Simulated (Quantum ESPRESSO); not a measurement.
# Bands by layer and vacuum level of monolayer Sc2CCl2, part 2 of 3

Wanted: the bands by layer, the work function or ionisation potential, and valence spectra of monolayer Sc2CCl2.

Quantum ESPRESSO 7.5; DFT, PBEsol, plane waves, ultrasoft GBRV pseudopotentials, scalar-relativistic.

So far. Step 2 (The crystal that the slab is cut from): At this level the gap is 0.82 eV on the k-mesh of the self-consistent run, which can miss the band edges.

## Step 7: Bands by layer

The bands are solved at chosen points on the fixed potential, and their plane-wave coefficients give each state's share by layer.

Contents of bands.in:

```
&control
  calculation = 'bands'
  prefix = 'pes'
  outdir = './tmp'
  pseudo_dir = './pp'
  verbosity = 'high'
/
&system
  ibrav = 0
  nat = 5
  ntyp = 3
  ecutwfc = 40.0
  ecutrho = 200.0
  occupations = 'smearing'
  nbnd = 28
  smearing = 'fd'
  degauss = 0.00147
/
&electrons
  conv_thr = 3e-08
  mixing_beta = 0.3
  electron_maxstep = 120
  mixing_mode = 'local-TF'
  diago_full_acc = .true.
/
ATOMIC_SPECIES
Cl 35.4500 cl_pbesol_v1.4.uspp.F.UPF
Sc 44.9559 sc_pbesol_v1.uspp.F.UPF
C 12.0110 c_pbesol_v1.2.uspp.F.UPF
CELL_PARAMETERS angstrom
 3.377942300 0.000000000 0.000000000
 -1.688971150 2.925383840 0.000000000
 0.000000000 0.000000000 20.791038570
ATOMIC_POSITIONS crystal
Cl 0.333333330 0.666666670 0.637960880
Sc 0.666666670 0.333333330 0.558578540
C 0.000000000 0.000000000 0.500000000
Sc 0.333333330 0.666666670 0.441421460
Cl 0.666666670 0.333333330 0.362039120
K_POINTS crystal
48
 0.33333333 0.33333333 0.00000000 1
 0.31666667 0.31666667 0.00000000 1
 0.30000000 0.30000000 0.00000000 1
 0.28333333 0.28333333 0.00000000 1
 0.26666667 0.26666667 0.00000000 1
 0.25000000 0.25000000 0.00000000 1
 ! [... 40 more points ...]
 0.36666667 0.26666667 0.00000000 1
 0.35000000 0.30000000 0.00000000 1
```

Launch:

```sh
OMP_NUM_THREADS=1 mpirun -n 4 pw.x -nk 4 -in bands.in > bands.out
```

The job ended after 37 s (4 MPI ranks of Intel Xeon Platinum 8259CL at 2.50GHz (Skylake/Cascade Lake), shared host; 2.4 min of CPU time).

A(k,E), total over k along the path and E. Zero: valence-band maximum.

Values in eV⁻¹, 12 rows by 16 columns, each cell a mean:
```
1.73 1.41 1.40 2.35 3.31 3.45 3.97 3.68 3.09 3.24 3.19 2.18 1.38 1.81 2.39 2.01
1.66 1.71 1.23 1.03 1.42 2.26 2.49 2.39 1.94 1.15 0.33 0.19 0.16 0.17 0.39 1.37
0.15 0.29 0.81 1.08 1.03 0.74 0.58 0.66 0.96 0.82 0.29 0.15 0.13 0.35 0.79 0.18
0.09 0.10 0.12 0.15 0.17 0.21 0.27 0.24 0.20 0.36 0.84 0.93 0.92 0.72 0.14 0.09
0.44 0.36 0.36 0.67 1.10 1.69 1.81 1.79 1.36 1.05 1.02 1.07 1.11 0.69 0.41 0.44
1.53 1.81 2.13 2.14 1.81 1.25 1.10 1.13 1.57 1.82 1.60 1.18 1.06 1.42 1.67 1.52
1.07 0.90 0.63 0.49 0.97 1.83 2.70 2.30 1.37 0.87 0.77 1.05 1.10 1.03 0.99 1.08
0.88 0.95 1.81 2.01 2.55 2.12 1.29 1.67 2.48 1.99 1.81 2.00 2.12 2.12 1.26 0.89
3.40 3.22 2.90 3.26 2.06 1.20 1.03 1.09 1.53 2.86 2.73 1.83 1.68 1.76 2.74 3.37
1.55 1.65 1.08 0.35 0.42 0.78 0.87 0.84 0.60 0.34 0.97 1.74 1.70 1.74 1.78 1.58
0.12 0.12 0.10 0.08 0.07 0.07 0.07 0.07 0.07 0.07 0.09 0.17 0.28 0.24 0.16 0.12
0.05 0.05 0.04 0.04 0.03 0.03 0.03 0.03 0.03 0.03 0.04 0.05 0.06 0.05 0.05 0.05
```
Columns: k along the path (Å⁻¹) from 0 to 2.93; rows upwards: E (eV) from -7.32 to 4.23.

A(k,E), top over k along the path and E. Zero: valence-band maximum.

Ten even steps from '0' (0.01 eV⁻¹) to '9' (2.29 eV⁻¹), each cell a mean:
```
123223456678887655555422234321
210000122111111123331000000123
232100001222222332000000000012
001222222233332100000000000010
000001111000000111000000000000
000000000000000000110000010000
000000000000000000001111100000
000000000000000000000000000000
000000000111111100000000000000
000111111111111111111111111000
000000100001110000100000000000
000000000011111000000000000000
000000124579998643211111000000
000014555652224653455555531000
555763244211111144212333468655
577557963322222336865433334675
964555222221112222354210111369
122210000001111000002444455421
000000000000000000000011110000
000000000000000000000000000000
000000000000000000000000000000
000000000000000000000000000000
```
Columns: k along the path (Å⁻¹) from 0 to 2.93; rows upwards: E (eV) from -7.32 to 4.23.

A(k,E), middle over k along the path and E. Zero: valence-band maximum.

Ten even steps from '_' (0.01 eV⁻¹) to '@' (2.31 eV⁻¹), each cell a mean:
```
..----------++**####%%@@@@@@%%##****++****++------++**++--..
++::________..::--::::......::::::==++--......______..::==++
--==--....____....------------====::..__________________..--
__..::====------====++******++::..____________________....__
________..::::::::....______..::::..________________....____
__________________________________..::::..________::..______
______________________________________..::::::::::..________
__________________....::----......________......____________
......__....::--==**##**++**##**++======++++++++==..........
======**%%%%######**--::::::--**##++============**%%##++====
++****++++++++==::..............::==++==--..........--++**++
**++==--::..__________________________..--==============++**
______________________......__________________....__________
____________________________________________________________
____________________________________________________________
__________....______________________....____________________
____________________________________________________________
____________________________________________________________
____________________________________________________________
____________________________________________________________
____________________________________________________________
____________________________________________________________
```
Columns: k along the path (Å⁻¹) from 0 to 2.93; rows upwards: E (eV) from -7.32 to 4.23.

Peaks of A(k,E) at the labelled points: for each region the eleven nearest the zero at most, each over 6 % of that point's highest, and the highest may be left out; weight and spread sum the levels within three half widths or 0.3 eV, so near peaks share levels. Peaks of the spectral function, the first 40 of 65 rows:

| point | weight on | E (eV) | A (1/eV) | weight near the peak | rms spread of levels (eV) |
| --- | --- | --- | --- | --- | --- |
| K | total | -4.46 | 5.669 | 4 | 0.119 |
| K | total | -4.28 | 5.736 | 4 | 0.119 |
| K | total | -3.54 | 4.554 | 2 | 0 |
| K | total | -1.56 | 4.356 | 2 | 0 |
| K | total | -0.62 | 2.267 | 1 | 0 |
| K | total | 3.04 | 2.845 | 3 | 0.172 |
| K | total | 3.4 | 4.684 | 3 | 0.172 |
| K | top | -4.46 | 2.769 | 1.951 | 0.119 |
| K | top | -4.28 | 2.776 | 1.951 | 0.119 |
| K | top | -3.54 | 2.184 | 0.964 | 0 |
| K | top | -1.56 | 0.31 | 0.13 | 0 |
| K | top | -0.62 | 0.34 | 0.149 | 0 |
| K | top | 3.04 | 0.884 | 0.809 | 0.18 |
| K | top | 3.4 | 1.156 | 0.809 | 0.18 |
| K | middle | -1.56 | 3.735 | 1.74 | 0 |
| K | middle | -0.62 | 1.586 | 0.701 | 0 |
| K | middle | 3.06 | 1.087 | 1.382 | 0.156 |
| K | middle | 3.4 | 2.37 | 1.382 | 0.156 |
| Γ | total | -4.74 | 2.219 | 1 | 0 |
| Γ | total | -3.78 | 2.286 | 1 | 0 |
| Γ | total | -2.42 | 5.973 | 4 | 0.102 |
| Γ | total | -2.3 | 5.983 | 4 | 0.102 |
| Γ | total | -1 | 2.341 | 1 | 0 |
| Γ | total | 0 | 4.367 | 2 | 0 |
| Γ | total | 2.54 | 5.009 | 3 | 0.11 |
| Γ | total | 4.04 | 9.893 | 5 | 0.045 |
| Γ | top | -4.74 | 0.938 | 0.422 | 0 |
| Γ | top | -3.78 | 1.049 | 0.462 | 0 |
| Γ | top | -2.3 | 2.847 | 1.882 | 0.102 |
| Γ | top | -1 | 0.601 | 0.249 | 0 |
| Γ | top | 0 | 0.697 | 0.309 | 0 |
| Γ | top | 2.54 | 1.314 | 0.815 | 0.113 |
| Γ | top | 4.04 | 3.139 | 1.59 | 0.045 |
| Γ | middle | -4.74 | 0.343 | 0.155 | 0 |
| Γ | middle | -2.46 | 0.487 | 0.235 | 0.069 |
| Γ | middle | -0.98 | 1.139 | 0.501 | 0 |
| Γ | middle | 0 | 2.972 | 1.381 | 0 |
| Γ | middle | 2.52 | 2.383 | 1.37 | 0.104 |
| Γ | middle | 4.04 | 3.615 | 1.819 | 0.044 |
| M | total | -5.2 | 2.927 | 2 | 0.11 |

States with weight above 0.08 nearest the zero at K of the zone, within the window kept, -5.2 to 4.3 eV (levels that the program groups as degenerate share a row):

| E (eV) | weight, total | weight, top | weight, middle |
| --- | --- | --- | --- |
| -4.49 | 2.00 | 0.98 | 0.03 |
| -4.26 | 2.00 | 0.97 | 0.07 |
| -3.55 | 2.00 | 0.96 | 0.07 |
| -1.56 | 2.00 | 0.13 | 1.74 |
| -0.62 | 1.00 | 0.15 | 0.70 |
| 3.03 | 1.00 | 0.33 | 0.34 |
| 3.40 | 2.00 | 0.48 | 1.05 |

States with weight above 0.08 nearest the zero at Γ of the zone, within the window kept, -5.2 to 4.3 eV (levels that the program groups as degenerate share a row):

| E (eV) | weight, total | weight, top | weight, middle |
| --- | --- | --- | --- |
| -3.78 | 1.00 | 0.46 | 0.08 |
| -2.47 | 2.00 | 0.90 | 0.20 |
| -2.27 | 2.00 | 0.98 | 0.03 |
| -0.99 | 1.00 | 0.25 | 0.50 |
| 0.00 | 2.00 | 0.31 | 1.38 |
| 2.52 | 2.00 | 0.51 | 0.99 |
| 2.75 | 1.00 | 0.31 | 0.38 |
| 4.00 | 2.00 | 0.61 | 0.78 |
| 4.05 | 2.00 | 0.65 | 0.70 |
| 4.13 | 1.00 | 0.33 | 0.34 |

States with weight above 0.08 nearest the zero at M of the zone, within the window kept, -5.2 to 4.3 eV (levels that the program groups as degenerate share a row):

| E (eV) | weight, total | weight, top | weight, middle |
| --- | --- | --- | --- |
| -5.02 | 1.00 | 0.49 | 0.02 |
| -3.78 | 1.00 | 0.44 | 0.11 |
| -3.60 | 1.00 | 0.48 | 0.04 |
| -2.93 | 1.00 | 0.48 | 0.04 |
| -2.86 | 1.00 | 0.49 | 0.01 |
| -1.89 | 1.00 | 0.13 | 0.74 |
| -0.76 | 1.00 | 0.17 | 0.67 |
| -0.30 | 1.00 | 0.07 | 0.86 |
| 0.76 | 1.00 | 0.26 | 0.48 |
| 3.88 | 1.00 | 0.32 | 0.35 |

## Step 8: Before relaxation: self-consistent run

The unrelaxed cell shows how much of the result comes from relaxation.

Contents of scf.in:

```
&control
  calculation = 'scf'
  prefix = 'pes'
  outdir = './tmp'
  pseudo_dir = './pp'
  tprnfor = .true.
/
&system
  ibrav = 0
  nat = 5
  ntyp = 3
  ecutwfc = 40.0
  ecutrho = 200.0
  occupations = 'smearing'
  nbnd = 28
  smearing = 'fd'
  degauss = 0.00147
/
&electrons
  conv_thr = 3e-08
  mixing_beta = 0.3
  electron_maxstep = 120
  mixing_mode = 'local-TF'
/
ATOMIC_SPECIES
Cl 35.4500 cl_pbesol_v1.4.uspp.F.UPF
Sc 44.9559 sc_pbesol_v1.uspp.F.UPF
C 12.0110 c_pbesol_v1.2.uspp.F.UPF
CELL_PARAMETERS angstrom
 3.443929292 0.000000000 0.000000000
 -1.721964646 2.982530256 0.000000000
 0.000000000 0.000000000 20.791038569
ATOMIC_POSITIONS crystal
Cl 0.333333333 0.666666667 0.639267660
Sc 0.666666667 0.333333333 0.559165816
C 0.000000000 0.000000000 0.500000000
Sc 0.333333333 0.666666667 0.440834184
Cl 0.666666667 0.333333333 0.360732340
K_POINTS automatic
12 12 1 0 0 0
```

Launch:

```sh
OMP_NUM_THREADS=1 mpirun -n 4 pw.x -nk 4 -in scf.in > scf.out
```

Wall time 54 s (4 MPI ranks); 3.6 min of CPU time.

This step gave:

| Item | Value |
| --- | --- |
| free energy | -3632.1226 eV |
| Fermi energy | 0.09179 eV |
| gap on the k-mesh | 0.8293 eV |

For the gap on the k-mesh, step 4 gave 0.758 eV; this run, with another cell, gives 0.829 eV.

## Step 9: Before relaxation: planar potential

Contents of pp.in:

```
&inputpp
  prefix = 'pes'
  outdir = './tmp'
  filplot = 'v.dat'
  plot_num = 11
/
```

Contents of average.in:

```
1
v.dat
1.0
400
3
3.779
```

Launch:

```sh
OMP_NUM_THREADS=1 pp.x -in pp.in > pp.out
OMP_NUM_THREADS=1 average.x < average.in > average.out
```

The job ended after 4.2 s (1 MPI rank).

Numbers from this step:

```yaml
ionisation_potential_upper_face: 5.961 eV
upper_vacuum_level_less_the_lowest_empty_level_kohn_sham_affinity: 5.131 eV
ionisation_potential_lower_face: 5.961 eV
```

The planar mean, electrostatic potential oscillates, so the rows of the table below give means over windows of 1.66 Å about each position, cut where the curve ends. Its maxima inside the range that stand out by 2 % of the span (Å: eV): 8.3: -2.28, 9.9: -3.90, 10.9: -3.90, 12.5: -2.28. Its minima: 7.5: -12.5, 9.1: -10.2, 10.4: -5.79, 11.6: -10.2, 13.3: -12.5.

From the valence-band maximum. Table of planar mean, electrostatic potential by z; means over each step:

z (Å), planar mean, electrostatic potential (eV) and a bar from the least value:
```
     0.83        6.0 ##############################
     2.49        6.0 ##############################
     4.15        6.0 ##############################
     5.81        5.6 #############################
     7.47       -5.5 ###
     9.13       -6.8 
    10.79       -5.9 ##
    12.45       -6.7 
    14.11        0.2 ################
    15.77        5.9 ##############################
    17.43        6.0 ##############################
    19.09        6.0 ##############################
```

## Step 10: Projected DOS and spectra

Contents of projwfc.in:

```
&projwfc
  prefix = 'pes'
  outdir = './tmp'
  filpdos = 'pes'
  ngauss = 0
  degauss = 0.00882
  DeltaE = 0.05
  Emin = -29.91
  Emax = 12.09
/
```

Launch:

```sh
OMP_NUM_THREADS=1 mpirun -n 4 projwfc.x -in projwfc.in > projwfc.out
```

Wall time 2 s (4 MPI ranks); 7.2 s of CPU time.

This step gave:

```yaml
gap_from_the_dos_mesh: 0.829 eV
share_of_occupied_states_in_no_projected_shell: 0.0016 of the occupied states in the window
```

The DOS has structure finer than the step of the table below, so its rows give means over 1 eV, whole bins alone (the curve runs from -28.9 to 3.55 eV). Peaks (eV: height): total -26.8: 34.6, -14.9: 9.16, -3.6: 9.30, -0.7: 8.07; Cl 3p -4.5: 3.85, -3.6: 7.43, -2.8: 4.78; Sc 3d -0.7: 2.65, 2.0: 1.84, 2.5: 2.16, 3.3: 2.05; C 2p -1.6: 1.53, -0.7: 3.96; Sc 4p -14.9: 0.939, -7.8: 0.719, -3.6: 0.418, -0.7: 0.438.

Table of DOS by E, zero at the valence-band maximum; means over each step; 7 of 9 lines; values in states/eV/cell:

| E (eV) | total | Cl 3p | Sc 3d | C 2p | Sc 4p | C 2s | Sc 4s |
| --- | --- | --- | --- | --- | --- | --- | --- |
| -28 | 0 | 0 | 0 | 0 | 0 | 0 | 0 |
| -27 | 12.0 | 0.0312 | 0.0188 | 0.0568 | 0.0901 | 0.0132 | 0.0198 |
| -26 | 0.00870 | 1.8e-5 | 8.2e-6 | 1.7e-5 | 9.2e-5 | 0 | 9.5e-6 |
| -25 | 0 | 0 | 0 | 0 | 0 | 0 | 0 |
| -24 | 0 | 0 | 0 | 0 | 0 | 0 | 0 |
| -23 | 0 | 0 | 0 | 0 | 0 | 0 | 0 |
| -22 | 0 | 0 | 0 | 0 | 0 | 0 | 0 |
| -21 | 0 | 0 | 0 | 0 | 0 | 0 | 0 |
| -20 | 0 | 0 | 0 | 0 | 0 | 0 | 0 |
| -19 | 0 | 0 | 0 | 0 | 0 | 0 | 0 |
| -18 | 0 | 0 | 0 | 0 | 0 | 0 | 0 |
| -17 | 0 | 0 | 0 | 0 | 0 | 0 | 0 |
| -16 | 0.0598 | 9.8e-5 | 3.0e-4 | 1.8e-5 | 0.00958 | 2.7e-5 | 0.00690 |
| -15 | 3.94 | 0.00489 | 0.134 | 3.9e-4 | 0.478 | 9.5e-4 | 0.119 |
| -14 | 4.4e-4 | 0 | 2.1e-5 | 0 | 3.1e-5 | 0 | 1.4e-6 |
| -13 | 0 | 0 | 0 | 0 | 0 | 0 | 0 |
| -12 | 0 | 0 | 0 | 0 | 0 | 0 | 0 |
| -11 | 0 | 0 | 0 | 0 | 0 | 0 | 0 |
| -10 | 0 | 0 | 0 | 0 | 0 | 0 | 0 |
| -9 | 0.243 | 0.00266 | 0.00804 | 2.9e-4 | 0.0659 | 0.107 | 0.0552 |
| -8 | 1.75 | 0.00908 | 0.267 | 0.00190 | 0.407 | 0.937 | 0.121 |
| -7 | 0.00476 | 0 | 0.00101 | 0 | 8.6e-4 | 0.00284 | 4.2e-5 |
| -6 | 0 | 0 | 0 | 0 | 0 | 0 | 0 |
| -5 | 1.56 | 1.21 | 0.136 | 0.0303 | 0.0852 | 0.00837 | 0.0725 |
| -4 | 5.54 | 4.38 | 0.487 | 0.140 | 0.260 | 0.0458 | 0.136 |
| -3 | 4.36 | 3.74 | 0.383 | 0.0331 | 0.111 | 0.0144 | 0.0387 |
| -2 | 1.50 | 0.622 | 0.266 | 0.450 | 0.116 | 0.00219 | 0.0413 |
| -1 | 3.79 | 0.361 | 1.23 | 1.87 | 0.236 | 0.00640 | 0.0672 |
| 0 | 1.25 | 0.0878 | 0.453 | 0.652 | 0.0473 | 6.0e-4 | 0.00469 |
| 1 | 0.622 | 0.0321 | 0.552 | 0.0198 | 0.00301 | 1.8e-4 | 6.2e-4 |
| 2 | 1.45 | 0.0863 | 1.25 | 0.0676 | 0.00515 | 2.3e-4 | 0.00321 |
| 3 | 1.96 | 0.113 | 1.71 | 0.0611 | 0.0256 | 7.7e-4 | 0.00371 |

Simulated valence spectra by photon energy, shown to 13 eV, since a deeper line would dwarf them at some energies; the 100 % can be that line's tail at the edge; this run's widths, added to any smearing of the DOS itself: Gaussian 0.15 eV, Lorentzian 0.2 eV plus 0.03 an eV of depth. Table of intensity by binding energy, zero at the valence-band maximum; values in % of the maximum within 13 eV:

| binding energy (eV) | 21.2 eV | 150 eV | 600 eV | 1486.7 eV | 5950 eV |
| --- | --- | --- | --- | --- | --- |
| -1.0 | 1.37 | 1.25 | 0.928 | 0.927 | 1.10 |
| -0.5 | 2.66 | 2.25 | 1.41 | 1.31 | 1.43 |
| 0.0 | 14.0 | 10.9 | 4.98 | 3.86 | 3.29 |
| 0.5 | 51.2 | 38.5 | 15.0 | 10.6 | 8.95 |
| 1.0 | 38.7 | 29.9 | 13.9 | 11.1 | 10.8 |
| 1.5 | 29.0 | 21.9 | 12.8 | 11.3 | 11.8 |
| 2.0 | 16.0 | 13.9 | 11.4 | 10.8 | 9.99 |
| 2.5 | 49.5 | 48.8 | 47.1 | 44.9 | 36.2 |
| 3.0 | 65.6 | 64.9 | 64.2 | 62.2 | 53.2 |
| 3.5 | 90.7 | 90.6 | 90.9 | 90.6 | 89.2 |
| 4.0 | 68.1 | 68.1 | 67.6 | 67.4 | 66.9 |
| 4.5 | 53.2 | 53.1 | 52.7 | 52.3 | 50.8 |
| 5.0 | 20.3 | 20.4 | 20.3 | 20.1 | 19.7 |
| 5.5 | 4.96 | 5.24 | 5.29 | 5.45 | 6.03 |
| 6.0 | 2.48 | 2.91 | 2.97 | 3.21 | 4.08 |
| 6.5 | 1.70 | 2.37 | 2.40 | 2.73 | 3.94 |
| 7.0 | 1.60 | 2.99 | 2.85 | 3.36 | 5.29 |
| 7.5 | 3.55 | 9.31 | 7.86 | 9.26 | 14.7 |
| 8.0 | 6.65 | 19.2 | 16.3 | 19.5 | 32.6 |
| 8.5 | 3.22 | 9.75 | 9.29 | 12.0 | 23.1 |
| 9.0 | 1.14 | 3.21 | 3.35 | 4.48 | 8.97 |
| 9.5 | 0.585 | 1.54 | 1.79 | 2.50 | 5.22 |
| 10.0 | 0.410 | 1.13 | 1.47 | 2.17 | 4.85 |
| 10.5 | 0.319 | 0.989 | 1.42 | 2.20 | 5.25 |
| 11.0 | 0.261 | 0.963 | 1.49 | 2.43 | 6.14 |
| 11.5 | - | 1.01 | 1.67 | 2.85 | 7.61 |
| 12.0 | - | 1.15 | 1.99 | 3.55 | 9.95 |
| 12.5 | - | 1.42 | 2.55 | 4.75 | 13.9 |

Spectra as before, but with a recipe of its own (widths, and in some runs the light), which changes peak heights and what is resolved: Gaussian 0.15 eV, Lorentzian 0.2 eV plus 0.03 times the binding energy, linear light, analyser at 30°, emission 30° from the normal, Fermi edge at 300 K; some photon energies differ too.

Side by side:

| quantity | this run | base run | difference |
| --- | --- | --- | --- |
| gap from the DOS mesh (eV) | 0.829 | 0.758 | 0.0710 |

The two runs differ clearly in the gap from the DOS mesh: 0.829 eV against 0.758 eV.

(Part 2 of 3 ends here.)

[Logs are printed without paths, hosts, clocks, repeated set-up lines and the standing remarks that a program may print on its own settings, such as how far it seeks lower states.]

[Hosts, paths, dates, database ids (printed as entryN), source tags and the programs' standing remarks are cut or masked in the printed files.]

[Maps of the electrostatic potential energy from the unnamed code leave out the sawtooth potential of an applied field or a dipole correction, so their vacuum need not be flat; work functions include it.]
